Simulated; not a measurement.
# PbI2 (P6_3mc): G0W0 under other settings

Aim: change settings of a G0W0 run on PbI2 (P6_3mc) and see what moves.

Method: G0W0 on LDA, plane waves, PAW.

### 1. Set-up

The structure is hexagonal, space group P6_3mc (No. 186). Conventional cell: a = 4.557 Å, b = 4.557 Å, c = 13.958 Å, α = 90.00°, β = 90.00°, γ = 120.00°. Nearest to Pb lie 6 I at 3.22 Å. I has 3 Pb at 3.22 Å nearest. Nearest to I lie 3 Pb at 3.22 Å. Farther neighbours and most contacts between anions are not listed.

The cell and positions come from the Crystallography Open Database and are kept as given unless a step says otherwise. This is not the form that PbI2 usually takes at ambient conditions. Spin-orbit coupling is left out unless a step names it. The default PAW set here is soft_2. Its files were made with PBE.

### 2. The base run: 6×6×2 mesh, 587 empty bands, screening to 102 eV

Now the one-shot GW correction: screening in the RPA, then the self-energy of the levels asked for.

Contents of input.yaml:

```yaml
crystal:
  lattice:
    - [4.557, 0.0, 0.0]
    - [-2.2785, 3.946477765, 0.0]
    - [0.0, 0.0, 13.958]
  atoms:
    - { symbol: Pb, position: [0.3333333333, 0.6666666667, 0.0] }
    - { symbol: Pb, position: [0.6666666667, 0.3333333333, 0.5] }
    - { symbol: I, position: [0.3333333333, 0.6666666667, 0.367] }
    - { symbol: I, position: [0.6666666667, 0.3333333333, 0.867] }
    - { symbol: I, position: [0.0, 0.0, 0.633] }
    - { symbol: I, position: [0.0, 0.0, 0.133] }
kpoints:
  mp_grid: { grid: [6, 6, 2] }
hamiltonian:
  xc: lda
scf:
  occupations: { method: fixed }
gw:
  n_empty_bands: 587
  ecut_chi: 102
  qp_bands: [v2, c2]
  qp_kpoints: band_edges
  screening: { model: contour_deformation }
```

Run with:

```console
dft run input.yaml --threads 3 --pin off --max-ram 64512MiB --backend cuda --events-out ev --progress --plain --runs-dir out --devices 1 --max-vram 24GiB  # rebuilt from the run's record
```

Numbers of over 12 decimals in the logs are rounded to 6 here.

The program printed:

```text
GPUs: using 1 of 1 available (devices: 1).
Engine: dft, x86_64-unknown-linux-gnu
Pseudopotentials: kind: paw
Pseudopotential: Pb, paw, valence charge 14, recommended cutoff 420 eV (normal), Pb.paw
Pseudopotential: I, paw, valence charge 17, recommended cutoff 420 eV (normal), I.paw
Functional definition: SPW92
  exchange = slater_x
  correlation = pw_c
device memory: the entry about to start is reckoned to put 4.1 GiB on a device that reports 42.0 GiB free (of which the cap on the GPU budget leaves the run 24.0 GiB)
GPU FFT provider: cuFFT
GPU libraries: cuBLAS 13.8.2, cuFFT 12.4.0, cuSOLVER 12.3.4
Crystal: 6 atoms, lattice volume = 251.022 Å³
Basis set: ecut = 420 eV, 4937 PW (Γ)
Bands: 58, of which v1, the nominal top of the filled ones, is band 48 counted from 1 (47 counted from 0)
Symmetry: 12 space group operations
Space group: P63mc (ITA 186), of the structure as read, at distance tolerance 6.3e-5 Å
k-points: 14 of 72
Non-local potential: Pb, projectors of the file, l = 0: 2, l = 1: 2, l = 2: 2, l = 3: 2
Non-local potential: I, projectors of the file, l = 0: 2, l = 1: 2, l = 2: 2, l = 3: 2
PAW form: soft (Blöchl's): semilocal exchange-correlation on the pseudo side does not see the compensation charge
PAW frozen core: Pb, regenerated for the run's functional, and the local potential with it (the file was generated under x = pbe(κ = 0.804, μ = 0.219515), c = pbe(β = 0.066725))
PAW frozen core: I, regenerated for the run's functional, and the local potential with it (the file was generated under x = pbe(κ = 0.804, μ = 0.219515), c = pbe(β = 0.066725))
PAW one-centre angular grid: Pb, 590 points (default); XC on 64 Gauss nodes
PAW one-centre angular grid: I, 590 points (default); XC on 64 Gauss nodes
Initial density: superposition of atomic densities (neutral atoms: chi_scale 0, normalization atom), corrected by the library's trained network
Initial wavefunctions: pseudopotential atomic-orbital guess
GPU buffer pool allocated for 98304 grid points (all kernels)
GPU transforms: local potential and band sums: pruned to the plane-wave sphere, on 30×32×96
Functional: x = slater, c = lda
SCF iter   1: F=—  HF=-52631.618326 eV  |F-HF|=—  |Δ(HF+E_count)|=         —  Δρ=4.04e-3  dr2=3.33e-2  ethr=1.77e-3  ⟨swp⟩=5.0  Hψ=2776  notcnv=0  defer=106
preconditioner: auto → Resta (q_TF=auto, 2.324 Å⁻¹)  ε∞=2.7  [insulator: Δε(μ)=1.998 eV  Ē_g=13.300 eV  n_scr=52 (ndim 8)  ℏωp=17.5 eV  f_vac=0.120  ε∞_Penn≈2.7]
SCF iter   2: F=—  HF=-52631.607840 eV  |F-HF|=—  |Δ(HF+E_count)|=   1.05e-2  Δρ=2.17e-3  dr2=6.17e-3  ethr=3.47e-5  ⟨swp⟩=3.1  Hψ=1285  notcnv=0  defer=111
SCF iter   3: F=—  HF=-52631.606995 eV  |F-HF|=—  |Δ(HF+E_count)|=   8.45e-4  Δρ=3.63e-4  dr2=3.14e-4  ethr=6.43e-6  ⟨swp⟩=2.0  Hψ=1183  notcnv=0  defer=111
[...]
NSCF: frozen V_eff on 14 k-points
G₀W₀ screening: q 1/14
[... further progress lines ...]
SCF converged after 7 iterations
Free energy (F): -52631.606971 eV
Harris-Foulkes:  -52631.606971 eV  (|F-HF|=1.08e-8)
Internal energy: -52631.606971 eV  (E = F + TS)
E sigma→0 (E₀):  -52631.606971 eV
Fermi energy:    4.856360 eV
--- Per-component energies (eV) ---
  E_band       = -1769.562935
  E_kinetic    = 1332.462810
  E_local      = -11014.980916  (includes V_loc(G=0)·N_el)
  E_nonlocal   = 363.953877
  E_hartree    = 5335.234576
  E_xc         = -947.654491
  E_vxc        = -781.472554  (∫ρ·V_xc dr)
  E_paw        = -38837.951333  (= ΣΔE_a)
  E_vpaw       = -2340.004232  (= ΣTr[D̂ρ^β])
  E_aug_tail   = 0.000309  (compensation charges beyond the density's cutoff)
  E_ewald      = -8865.641237
  E_core_change = 2.969433  (= ΣΔE_core)
  E_smearing   = -0.000000  (= −TS)
  E_closure    = -0.000000  (closes the sum)
  Σ components = -52631.606971   (vs F -52631.606971, Δ=0.00e0)
--- Band table (eV; the first three rows and the last of 14) ---
  k-point 0: bands = [... 44 lower, 4.1120, 4.1157, 4.1157, 4.8564, 6.8877, 7.1381, 7.9427, 7.9427, ... 6 higher]
  k-point 1: bands = [... 44 lower, 4.0476, 4.0476, 4.5634, 4.5634, 7.0138, 7.0138, 7.9916, 7.9916, ... 6 higher]
  k-point 2: bands = [... 44 lower, 4.1730, 4.2325, 4.5185, 4.6826, 7.3646, 7.6644, 8.0634, 8.1708, ... 6 higher]
  k-point 13: bands = [... 44 lower, 3.6816, 3.6816, 4.4486, 4.4486, 8.4663, 8.4663, 8.5255, 8.5255, ... 6 higher]
--- G₀W₀: contour deformation, 6 samples at zero and on the imaginary axis and 2 off it, 72 q-points, 587 empty bands' worth ---
  eigenvalues of the whole cell's RPA ε∞ on this k-mesh (on a slab, of 1 + 4πα/V) = 4.9090, 6.6118, 6.6118; static W/v taken at q = 0 is 0.164119
  bands read: the sum over 635 bands ends inside a degenerate multiplet in 8 slots, whose members it reads at an even weight; the widest, k=1: bands 635 to 636 (counted from 1) at 1/2 each
  gw.qp_kpoints: band_edges: 14 of 14 stored k-points solved, in 1 pass; an edge of the gap read off the rows below is read off those points alone
    ik  band        ε_KS         Σx   Σc(E_QP)       V_xc       Z   E_QP_lin       E_QP  E_QP is
     0    47      4.1157   -17.4613     1.8554   -15.0299  0.7476     3.5327     3.5397  root
     0    48      4.8564   -17.2910     1.1480   -15.7101  0.7643     4.4205     4.4235  root
     0    49      6.8877    -7.5313    -3.4389   -11.5434  0.7957     7.4654     7.4609  root
     0    50      7.1381    -7.6717    -3.4104   -11.6171  0.7910     7.6771     7.6731  root
     1    47      4.5634   -17.1061     1.3120   -15.3452  0.7593     4.1111     4.1146  root
     1    48      4.5634   -17.1061     1.3120   -15.3452  0.7593     4.1111     4.1146  root
     1    49      7.0138    -7.6404    -3.4106   -11.6002  0.7934     7.5670     7.5628  root
     1    50      7.0138    -7.6404    -3.4106   -11.6002  0.7934     7.5670     7.5628  root
[...]
13    47      4.4486   -16.8651     1.3911   -14.9900  0.7576     3.9603     3.9647  root
    13    48      4.4486   -16.8651     1.3911   -14.9900  0.7576     3.9603     3.9647  root
    13    49      8.4663    -8.7450    -3.6190   -12.9686  0.7759     9.0774     9.0709  root
    13    50      8.4663    -8.7450    -3.6190   -12.9686  0.7759     9.0774     9.0709  root
```

It took 98 s on 1 × NVIDIA H100 80GB HBM3 (shared by 3 runs) with 3 threads of AMD EPYC 7R13 (Zen 3), shared host; peak memory 2.9 GiB; 2.5 min of CPU time.

In the SCF lines HF is the Harris–Foulkes energy and dr2 the Hartree energy of the density residual, in eV; the loop may stop once dr2 is under the threshold and the program's other checks hold. Hψ counts applications of the Hamiltonian.

This step gave:

```yaml
bands_summed: 635
rpa_eps_infinity_on_this_mesh_eigenvalues: 4.909, 6.612, 6.612
plane_waves_in_the_screening_matrix: 587
q_points_in_the_mesh: 72
g0w0_gap_on_the_mesh: 3.037 eV
k_of_the_valence_top: 0, 0, 0
k_of_the_conduction_bottom: 0, 0, 0
starting_gap_on_the_mesh: 2.031 eV
z_at_the_valence_top: 0.7643
z_at_the_conduction_bottom: 0.7957
least_direct_g0w0_gap_on_the_computed_points: 3.037 eV
```

The gap on the mesh goes from 2.03 eV to 3.04 eV, a correction of +1.01 eV. Between the two edge states, bare exchange in place of the xc potential would open the gap by 5.59 eV, and correlation takes back 4.59 eV.

### 3. Variant: low screening cutoff

input.yaml: that of step 2 with these lines changed.

```diff
@@ -19,4 +19,4 @@
 gw:
-  n_empty_bands: 587
-  ecut_chi: 102
+  n_empty_bands: 749
+  ecut_chi: 40
   qp_bands: [v2, c2]
```

The program printed:

```text
GPUs: using 1 of 1 available (devices: 1).
[...]
GPU FFT provider: cuFFT
GPU libraries: cuBLAS 13.8.2, cuFFT 12.4.0, cuSOLVER 12.3.4
Crystal: 6 atoms, lattice volume = 251.022 Å³
Basis set: ecut = 420 eV, 4937 PW (Γ)
Bands: 58, of which v1, the nominal top of the filled ones, is band 48 counted from 1 (47 counted from 0)
[... 1 set-up line as in the run before ...]
[...]
k-points: 14 of 72
[...]
GPU buffer pool allocated for 98304 grid points (all kernels)
[...]
SCF iter   1: F=—  HF=-52631.618326 eV  |F-HF|=—  |Δ(HF+E_count)|=         —  Δρ=4.04e-3  dr2=3.33e-2  ethr=1.77e-3  ⟨swp⟩=5.0  Hψ=2776  notcnv=0  defer=106
[...]
SCF iter   7: F=-52631.606971 eV  HF=-52631.606971 eV  |F-HF|=1.08e-8  |Δ(HF+E_count)|=   9.20e-8  Δρ=2.34e-6  dr2=3.31e-8  ethr=1.04e-10  ⟨swp⟩=15.6  Hψ=3884  notcnv=0
SCF 1 converged in 7 iterations: F = -52631.606971 eV  dr2 = 3.31e-8
[...]
NSCF: frozen V_eff on 14 k-points
[...]
G₀W₀ screening: q 1/14
[... further progress lines ...]
SCF converged after 7 iterations
Free energy (F): -52631.606971 eV
[...]
Internal energy: -52631.606971 eV  (E = F + TS)
E sigma→0 (E₀):  -52631.606971 eV
Fermi energy:    4.856360 eV
[...]
--- Band table (eV; the first three rows and the last of 14) ---
  k-point 0: bands = [... 44 lower, 4.1120, 4.1157, 4.1157, 4.8564, 6.8877, 7.1381, 7.9427, 7.9427, ... 6 higher]
  k-point 1: bands = [... 44 lower, 4.0476, 4.0476, 4.5634, 4.5634, 7.0138, 7.0138, 7.9916, 7.9916, ... 6 higher]
  k-point 2: bands = [... 44 lower, 4.1730, 4.2325, 4.5185, 4.6826, 7.3646, 7.6644, 8.0634, 8.1708, ... 6 higher]
  k-point 13: bands = [... 44 lower, 3.6816, 3.6816, 4.4486, 4.4486, 8.4663, 8.4663, 8.5255, 8.5255, ... 6 higher]
[...]
0    47      4.1157   -17.4613     2.1308   -15.0299  0.7549     3.8132     3.8151  root
     0    48      4.8564   -17.2910     1.4574   -15.7101  0.7715     4.7327     4.7330  root
     0    49      6.8877    -7.5313    -3.3469   -11.5434  0.7969     7.5592     7.5530  root
     0    50      7.1381    -7.6717    -3.3103   -11.6171  0.7929     7.7790     7.7731  root
     1    47      4.5634   -17.1061     1.6077   -15.3452  0.7662     4.4099     4.4103  root
     1    48      4.5634   -17.1061     1.6077   -15.3452  0.7662     4.4099     4.4103  root
     1    49      7.0138    -7.6404    -3.3138   -11.6002  0.7950     7.6656     7.6597  root
     1    50      7.0138    -7.6404    -3.3138   -11.6002  0.7950     7.6656     7.6597  root
[...]
13    47      4.4486   -16.8651     1.6747   -14.9900  0.7642     4.2475     4.2482  root
    13    48      4.4486   -16.8651     1.6747   -14.9900  0.7642     4.2475     4.2482  root
    13    49      8.4663    -8.7450    -3.4666   -12.9686  0.7791     9.2339     9.2232  root
    13    50      8.4663    -8.7450    -3.4666   -12.9686  0.7791     9.2339     9.2232  root
```

The job ended after 47 s (1 × NVIDIA H100 80GB HBM3 (shared by 3 runs) with 3 threads; peak memory 2.6 GiB).

Against the base:

| setting | base | variant |
| --- | --- | --- |
| empty bands | 587 | 749 |
| screening cutoff (eV) | 102 | 40 |

| quantity | variant | base |
| --- | --- | --- |
| starting gap on the mesh | 2.031 | 2.031 |
| G0W0 gap on the mesh | 2.820 | 3.037 |
| least direct G0W0 gap on the computed points | 2.820 | 3.037 |
| Z at the valence top | 0.772 | 0.764 |
| Z at the conduction bottom | 0.797 | 0.796 |

### 4. Outcome

- base: 3.04 eV, 98 s
- low screening cutoff: 2.82 eV, 47 s

**Reading.** Low screening cutoff: the gap moves by −0.22 eV and the time by a factor of 0.48; such settings are too crude to quote. The variant differs from the base in empty bands and screening cutoff together, so the change can't be laid to one of them. All runs here use a coarse mesh and modest cutoffs; they test settings and are not final values. Where an edge is built on 6p states of lead, bismuth or thallium, scalar-relativistic gaps usually stand too wide, by a few tenths to over one eV. The many-body steps are scalar-relativistic: spin-orbit coupling is not in them.

[Paths, hosts, dates, memory and timing lines, banners, echoed tables and standing remarks are left out of the program output.]

[Logs are printed without paths, hosts, clocks, repeated set-up lines and the standing remarks that a program may print on its own settings, such as how far it seeks lower states.]

[Runs of the session that timed out or met a known fault of the program may be left out.]

[Cells called generated may have been cut or substituted from an entry of the Crystallography Open Database or the Materials Project.]

[Hosts, paths, dates, database ids (printed as entryN), source tags and the programs' standing remarks are cut or masked in the printed files.]
